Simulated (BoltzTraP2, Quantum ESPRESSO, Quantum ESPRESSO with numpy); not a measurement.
## MgS: |S| of electrons against n = N_ionised, fitted and tested on a withheld row

System: MgS, 1 Mg and 1 S in the cell, space group F-43m. Cell as run: a = 3.994, b = 3.994, c = 3.994 Å, angles 60.0, 60.0, 60.0°, 2 atoms. From the study “MgS: polar coupling, polarons and model mobilities”.

Method: DFT PBEsol, scalar-relativistic, plane waves, GBRV ultrasoft pseudopotentials (Quantum ESPRESSO 7.5). Settings shared by all rows: cutoff 45 Ry, fixed occupations. The relaxation-time mobilities include in-scattering, computed again from the inputs after a first pass without it. The continuum model cannot tell whether a carrier traps itself on a few atoms, as holes do in many halides and oxides. Two models stand side by side: the polaron model dresses the carrier and counts polar modes alone, while the relaxation-time model keeps the bare mass and adds acoustic and impurity scattering, so their mobilities need not agree. Hellwarth's formula also reads low where kT is well under the phonon energy, by about 3kT/2ħω. These are closed-form models on parabolic, isotropic bands, good for trends.

Parabolic valleys; elastic rates added, polar scattering with in-scattering (Rode's ladder).

Computed values, one withheld:

| n = N_ionised (cm⁻³) | \|S\| of electrons (μV/K) |
| --- | --- |
| 1.000e15 | 858 |
| 1.000e16 | 662 |
| 1.000e17 | ? |
| 1.000e18 | 295 |
| 1.000e19 | 136 |
| 1.000e20 | 42 |

Q: Fit the rows given and predict the |S| of electrons at n = N_ionised = 1.000e17 cm⁻³.

**Law.** For a non-degenerate semiconductor the Seebeck coefficient moves by (k/e) ln 10 = 198 μV/K for each decade of carriers, a straight line in log10 n. Only rows with |S| over 200 μV/K (a picked bound, near the onset of degeneracy) and past any maximum of |S| are used. In symbols, S = c0 + c1 log10 n, with |S| of electrons in μV/K.

**Fit.** Least squares on 3 rows: the means are 16.3333 for log10 n and 605 for the value; the sums about the means are Sxx = 4.66667 and Sxy = -873. So c1 = Sxy/Sxx = -187.07 and c0 = 605 − c1 × 16.3333 = 3660.5.

| n = N_ionised (cm⁻³) | log10 n | computed | fit | computed − fit |
| --- | --- | --- | --- | --- |
| 1.000e15 | 15 | 858 | 854.5 | 3.5 |
| 1.000e16 | 16 | 662 | 667.4 | -5.4 |
| 1.000e18 | 18 | 295 | 293.2 | 1.8 |

The slope is -187 μV/K a decade, 94 % of the non-degenerate 198.

**Prediction.** At n = N_ionised = 1.000e17 cm⁻³, log10 n = 17, so the law predicts 480.3 μV/K. The computed value is 474 μV/K, 6.3 below the prediction (1.3 % of it). The row lies between fitted rows, so this is an interpolation.

Measured cost of this study's runs, whether or not they are used above (PBEsol, MgS, 2 atoms), on shared hosts:

| program | run | k-mesh | cutoff | dense mesh | hardware | runs | wall time |
| --- | --- | --- | --- | --- | --- | --- | --- |
| Quantum ESPRESSO's pw.x | SCF | 6×6×6 | 45 Ry | – | 4 MPI ranks of Arm Neoverse V2 | 6 | 2.4 to 3.8 s each |
| Quantum ESPRESSO's pw.x | cell relaxation | 6×6×6 | 45 Ry | – | 4 MPI ranks of Arm Neoverse V2 | 1 | 11 s |
| Quantum ESPRESSO's pw.x | states at fixed density | 20×20×20 | 45 Ry | 20×20×20 | 4 MPI ranks of Arm Neoverse V2 | 1 | 18 s |
| Quantum ESPRESSO's pw.x | bands at fixed density | – | 45 Ry | – | 4 MPI ranks of Arm Neoverse V2 | 8 | 1.3 to 15 s each |
| BoltzTraP2 | BoltzTraP2 interpolation and integration | – | – | 20×20×20 | 4 threads of Arm Neoverse V2 | 1 | 6 s |
| Quantum ESPRESSO's pw.x | relaxation of atoms | 6×6×6 | 45 Ry | – | 4 MPI ranks of Arm Neoverse V2 | 2 | 11 to 13 s each |
| Quantum ESPRESSO's ph.x | phonons by linear response | 6×6×6 | 45 Ry | – | 4 MPI ranks of Arm Neoverse V2 | 1 | 39 s |
| Quantum ESPRESSO's dynmat.x | zone-centre modes, IR and Raman | 6×6×6 | 45 Ry | – | 1 thread of Arm Neoverse V2 | 2 | 0.47 s each |

Each time is that of one step. Some steps read the files of earlier runs, which need not all be listed here.

[Hosts, paths, dates, database ids (printed as entryN), source tags and the programs' standing remarks are cut or masked in the printed files.]
